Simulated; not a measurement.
# Collinear magnetic orders of MnNi3

Does MnNi3 prefer parallel or opposed moments?

Calculated with an electronic-structure code; PBEsol; plane-wave spin-polarised DFT, collinear, default PAW files, self-consistent single point.

This is a report of a sequence of runs, with most program output left out.

## Step 1: The structure

It takes space group Pm-3m (No. 221, cubic). The conventional cell has a = 3.593 Å, b = 3.593 Å, c = 3.593 Å, α = 90.00°, β = 90.00°, γ = 90.00°. Mn has 12 Ni at 2.54 Å nearest. Nearest to Ni lie 4 Mn at 2.54 Å and 8 Ni at 2.54 Å. Farther neighbours are not listed.

## Step 2: Order 1, typed as ferro ++++

A self-consistent run from these starting moments shows which magnetic state they lead to.

All moments start parallel, the simplest order.

File input.yaml:

```yaml
crystal:
  lattice:
    - [3.593, 0.0, 0.0]
    - [0.0, 3.593, 0.0]
    - [0.0, 0.0, 3.593]
  atoms:
    - { symbol: Mn, position: [0.0, 0.0, 0.0], spin: 3.5 }
    - { symbol: Ni, position: [0.0, 0.5, 0.5], spin: 1.0 }
    - { symbol: Ni, position: [0.5, 0.0, 0.5], spin: 1.0 }
    - { symbol: Ni, position: [0.5, 0.5, 0.0], spin: 1.0 }
magnetization:
  spin_polarized: true
kpoints:
  mp_grid: { grid: [12, 12, 12] }
hamiltonian:
  xc: pbesol
scf:
  occupations: { method: fermi_dirac, width: 0.1 }
  lower_state_search: "off"
checkpoint:
  write: ground.run
  compress: false
  write_wavefunctions: false
  write_every: 100000
```

On the command line:

```sh
$ dft run input.yaml --threads 4 --pin off --max-ram 8192MiB --backend cpu --events-out ev --progress --plain --runs-dir out
```

It took 10 s on 4 threads of Arm Neoverse V2, shared host; peak memory 0.52 GiB.

Site moment by atom:

```tsv
atom	site moment (μB)
Mn1	3.16
Ni2	0.52
Ni3	0.52
Ni4	0.52
```

The run ends ferromagnetic, with moments up to 3.16 μB.

## Step 3: Start 2: ferri +−−−

Now an order with opposed moments, at the same cutoff and smearing.

input.yaml, the sections that differ from step 2:

```yaml
crystal:
  lattice:
    - [3.593, 0.0, 0.0]
    - [0.0, 3.593, 0.0]
    - [0.0, 0.0, 3.593]
  atoms:
    - { symbol: Mn, position: [0.0, 0.0, 0.0], spin: 3.5 }
    - { symbol: Ni, position: [0.0, 0.5, 0.5], spin: -1.0 }
    - { symbol: Ni, position: [0.5, 0.0, 0.5], spin: -1.0 }
    - { symbol: Ni, position: [0.5, 0.5, 0.0], spin: -1.0 }
output:
  write_density: true
  write_potential: true
  elf: true
  volumetric_format: npy
# magnetization, kpoints, hamiltonian, scf, checkpoint: as in step 2
```

Elapsed: 13 s, on 4 threads; peak memory 0.53 GiB.

Site moment by atom:

```tsv
atom	site moment (μB)
Mn1	3.16
Ni2	0.52
Ni3	0.52
Ni4	0.52
```

The run ends ferromagnetic, with moments up to 3.16 μB; some typed moments turned over.

Spin density in the ac plane at fractional y = 0.000, with atoms of Mn and Ni within 0.2 Å of it.

Values in e/Å³, 14 rows by 14 columns, each cell a mean:
```
4.5 2.9 1.1 0.3 0.1 0.0 0.0 0.0 0.0 0.0 0.1 0.4 1.3 3.3
1.8 1.2 0.5 0.2 0.0 0.0 0.0 0.0 0.0 0.0 0.1 0.2 0.6 1.3
0.5 0.4 0.2 0.1 0.0 0.0 0.0 0.0 0.0 0.0 0.0 0.1 0.2 0.4
0.1 0.1 0.1 0.0 0.0 0.0 0.0 0.0 0.0 0.0 0.0 0.0 0.1 0.1
0.0 0.0 0.0 0.0 0.0 0.0 0.1 0.2 0.1 0.0 0.0 0.0 0.0 0.0
0.0 0.0 0.0 0.0 0.0 0.1 0.5 1.0 0.4 0.1 0.0 0.0 0.0 0.0
0.0 0.0 0.0 0.0 0.1 0.3 1.2 2.0 1.0 0.2 0.0 0.0 0.0 0.0
0.0 0.0 0.0 0.0 0.0 0.1 0.7 1.2 0.5 0.1 0.0 0.0 0.0 0.0
0.0 0.0 0.0 0.0 0.0 0.0 0.1 0.3 0.1 0.0 0.0 0.0 0.0 0.0
0.1 0.1 0.0 0.0 0.0 0.0 0.0 0.1 0.0 0.0 0.0 0.0 0.0 0.1
0.4 0.3 0.1 0.1 0.0 0.0 0.0 0.0 0.0 0.0 0.0 0.1 0.2 0.3
1.5 1.0 0.4 0.1 0.0 0.0 0.0 0.0 0.0 0.0 0.1 0.2 0.5 1.1
3.9 2.5 1.0 0.3 0.1 0.0 0.0 0.0 0.0 0.0 0.1 0.4 1.2 2.9
6.1 3.9 1.5 0.4 0.1 0.0 0.0 0.0 0.0 0.0 0.1 0.5 1.8 4.5
```
Columns run along a (3.6 Å), rows up along c (3.6 Å). Atoms in or near the plane, at fractional coordinates: Mn at (0.00, 0.00), Ni at (0.50, 0.50).

Valence density in the ac plane at fractional y = 0.000, with atoms of Mn and Ni within 0.2 Å of it. It is the smooth field of the valence electrons, not physical close to the nuclei.

Ten steps, logarithmic in the rise over the least value, from '0' (0 e/Å³) to '9' (53 e/Å³), each cell a mean:
```
76420000000257
55310000000135
32100000000012
00000122110000
00001355421000
00002578741000
00003699852000
00002589752000
00001356531000
00000123210000
21100000000012
54210000000134
76410000000256
87520000000357
```
Columns run along a (3.6 Å), rows up along c (3.6 Å). Atoms in or near the plane, at fractional coordinates: Mn at (0.00, 0.00), Ni at (0.50, 0.50).

ELF in the ac plane at fractional y = 0.000, with atoms of Mn and Ni within 0.2 Å of it. It is the smooth field of the valence electrons, not physical close to the nuclei.

Values, 14 rows by 14 columns, each cell a mean:
```
0.84 0.75 0.53 0.24 0.16 0.23 0.28 0.29 0.28 0.22 0.16 0.30 0.58 0.78
0.64 0.55 0.36 0.19 0.20 0.26 0.26 0.25 0.26 0.25 0.18 0.22 0.40 0.58
0.34 0.29 0.20 0.19 0.24 0.23 0.20 0.19 0.21 0.24 0.23 0.18 0.22 0.30
0.16 0.16 0.19 0.24 0.23 0.21 0.21 0.22 0.21 0.21 0.23 0.23 0.18 0.16
0.20 0.23 0.26 0.23 0.21 0.26 0.32 0.35 0.31 0.25 0.21 0.24 0.25 0.22
0.27 0.28 0.25 0.20 0.23 0.33 0.47 0.54 0.44 0.31 0.21 0.21 0.26 0.28
0.29 0.29 0.24 0.18 0.24 0.38 0.58 0.69 0.54 0.35 0.22 0.19 0.25 0.29
0.28 0.28 0.25 0.19 0.23 0.35 0.50 0.58 0.47 0.32 0.21 0.20 0.26 0.28
0.22 0.24 0.26 0.22 0.21 0.27 0.35 0.38 0.33 0.26 0.21 0.23 0.26 0.23
0.15 0.17 0.21 0.24 0.22 0.21 0.23 0.24 0.23 0.21 0.23 0.24 0.20 0.16
0.27 0.23 0.18 0.20 0.24 0.22 0.19 0.18 0.20 0.23 0.24 0.19 0.19 0.24
0.59 0.50 0.32 0.18 0.21 0.26 0.25 0.24 0.25 0.26 0.19 0.20 0.36 0.53
0.81 0.72 0.50 0.23 0.17 0.24 0.28 0.29 0.28 0.23 0.16 0.29 0.55 0.75
0.89 0.81 0.59 0.27 0.15 0.22 0.28 0.29 0.27 0.20 0.16 0.34 0.64 0.84
```
Columns run along a (3.6 Å), rows up along c (3.6 Å). Atoms in or near the plane, at fractional coordinates: Mn at (0.00, 0.00), Ni at (0.50, 0.50).

## Step 4: Order 3, typed as antiferro q=(0,0,1/2) +−+−+−−+

Wavevectors q are in fractions of the reciprocal vectors of the first cell as typed.

The cell is doubled to 8 atoms to hold this order.

input.yaml, the sections that differ from step 3:

```yaml
crystal:
  lattice:
    - [3.593, 0.0, 0.0]
    - [0.0, 3.593, 0.0]
    - [0.0, 0.0, 7.186]
  atoms:
    - { symbol: Mn, position: [0.0, 0.0, 0.0], spin: 3.5 }
    - { symbol: Mn, position: [0.0, 0.0, 0.5], spin: -3.5 }
    - { symbol: Ni, position: [0.0, 0.5, 0.25], spin: 1.0 }
    - { symbol: Ni, position: [0.0, 0.5, 0.75], spin: -1.0 }
    - { symbol: Ni, position: [0.5, 0.0, 0.25], spin: 1.0 }
    - { symbol: Ni, position: [0.5, 0.0, 0.75], spin: -1.0 }
    - { symbol: Ni, position: [0.5, 0.5, 0.0], spin: -1.0 }
    - { symbol: Ni, position: [0.5, 0.5, 0.5], spin: 1.0 }
kpoints:
  mp_grid: { grid: [12, 12, 6] }
# magnetization, hamiltonian, scf, checkpoint: as in step 3
# output: removed
```

Run time: 56 s. Hardware: 4 threads; peak memory 1.2 GiB.

Site moment by atom:

```tsv
atom	site moment (μB)
Mn1	3.17
Mn2	-3.17
Ni3	0.00
Ni4	0.00
Ni5	0.00
Ni6	0.00
Ni7	0.17
Ni8	-0.17
```

The run ends antiferromagnetic, with moments up to 3.17 μB; some typed moments turned over, 35.8 meV an atom above the first run in free energy.

## Step 5: Run 4 (antiferro q=(0,0,1/2) +−+−+−+−)

The density is converged from the given moments; the state reached depends on that start.

This order needs a doubled cell of 8 atoms.

input.yaml, as its differences from that of step 4:

```diff
@@ -12,4 +12,4 @@
     - { symbol: Ni, position: [0.5, 0.0, 0.75], spin: -1.0 }
-    - { symbol: Ni, position: [0.5, 0.5, 0.0], spin: -1.0 }
-    - { symbol: Ni, position: [0.5, 0.5, 0.5], spin: 1.0 }
+    - { symbol: Ni, position: [0.5, 0.5, 0.0], spin: 1.0 }
+    - { symbol: Ni, position: [0.5, 0.5, 0.5], spin: -1.0 }
 magnetization:
```

The job ended after 56 s (4 threads; peak memory 1.2 GiB; 3.7 min of CPU time).

The run ends antiferromagnetic, with moments up to 3.17 μB; some typed moments fell under 0.15 μB, 35.8 meV an atom above the first run in free energy.

## Step 6: Run 5 (antiferro q=(0,0,1/2) +−+−−+−+)

This order needs a doubled cell of 8 atoms.

input.yaml, the sections that differ from step 5:

```yaml
crystal:
  lattice:
    - [3.593, 0.0, 0.0]
    - [0.0, 3.593, 0.0]
    - [0.0, 0.0, 7.186]
  atoms:
    - { symbol: Mn, position: [0.0, 0.0, 0.0], spin: 3.5 }
    - { symbol: Mn, position: [0.0, 0.0, 0.5], spin: -3.5 }
    - { symbol: Ni, position: [0.0, 0.5, 0.25], spin: 1.0 }
    - { symbol: Ni, position: [0.0, 0.5, 0.75], spin: -1.0 }
    - { symbol: Ni, position: [0.5, 0.0, 0.25], spin: -1.0 }
    - { symbol: Ni, position: [0.5, 0.0, 0.75], spin: 1.0 }
    - { symbol: Ni, position: [0.5, 0.5, 0.0], spin: -1.0 }
    - { symbol: Ni, position: [0.5, 0.5, 0.5], spin: 1.0 }
# magnetization, kpoints, hamiltonian, scf, checkpoint: as in step 5
```

The job ended after 47 s (4 threads; peak memory 1.2 GiB; 3.1 min of CPU time).

The run ends antiferromagnetic, with moments up to 3.17 μB; some typed moments turned over, 35.8 meV an atom above the first run in free energy.

## Step 7: Energies of the orders

Lowest of the starts tried; no proof of the ground state; «order kept» is no where a typed moment turned over or fell under 0.15 μB. Ranking, by row:

```tsv
typed order	final state	order kept	energy over the lowest (meV an atom)	energy (meV a magnetic atom)	largest moment (μB)	net moment (μB a cell)	atoms
ferro ++++	ferromagnetic	yes	0	0	3.162	4.718	4
ferri +---	ferromagnetic	no	0	0	3.162	4.718	4
antiferro q=(0,0,1/2) +-+-+--+	antiferromagnetic	no	35.81	35.81	3.172	0	8
antiferro q=(0,0,1/2) +-+--+-+	antiferromagnetic	no	35.81	35.81	3.172	0	8
antiferro q=(0,0,1/2) +-+-+-+-	antiferromagnetic	no	35.81	35.81	3.172	0	8
```

## Step 8: Results

| Item | Value |
| --- | --- |
| lowest state found | ferromagnetic (typed ferro ++++) |
| largest site moment in that state | 3.16 μB |
| net moment a cell in that state | 4.72 μB |
| next state | antiferromagnetic, 35.8 meV a magnetic atom higher |

**Reading.** Of the runs that finished, the ferromagnetic state from the start «ferro ++++» lies lowest, with moments up to 3.16 μB, 36 meV a magnetic atom below the next, an antiferromagnetic state. 4 of 5 starts lost or turned typed moments, so their energies belong to the state reached, not the one typed. These are free energies at a smearing of 0.1 eV; extrapolated to zero width the step to the next state is 42.8 meV a magnetic atom.

To bear in mind: Only free energies at a smearing of 0.1 eV are compared; with states at the Fermi level the differences shift at zero width. Only 2 distinct end states were reached, which is no proof of the ground state: further patterns and wavevectors are not in the ranking. The cell is a database entry; whether it is the phase that this substance takes at low temperature was not checked, so the results belong to this structure alone. The program's own search for lower states was off in the run that this rests on.

[Logs and program files are shortened in this print: banners, set-up blocks, solver, clock and traceback lines can be left out without a mark of their own.]

[Logs are printed without paths, hosts, clocks, repeated set-up lines and the standing remarks that a program may print on its own settings, such as how far it seeks lower states.]

[Hosts, paths, dates, database ids (printed as entryN), source tags and the programs' standing remarks are cut or masked in the printed files.]

[Where a cell is said to come from a database of computed structures, the database is the Materials Project.]
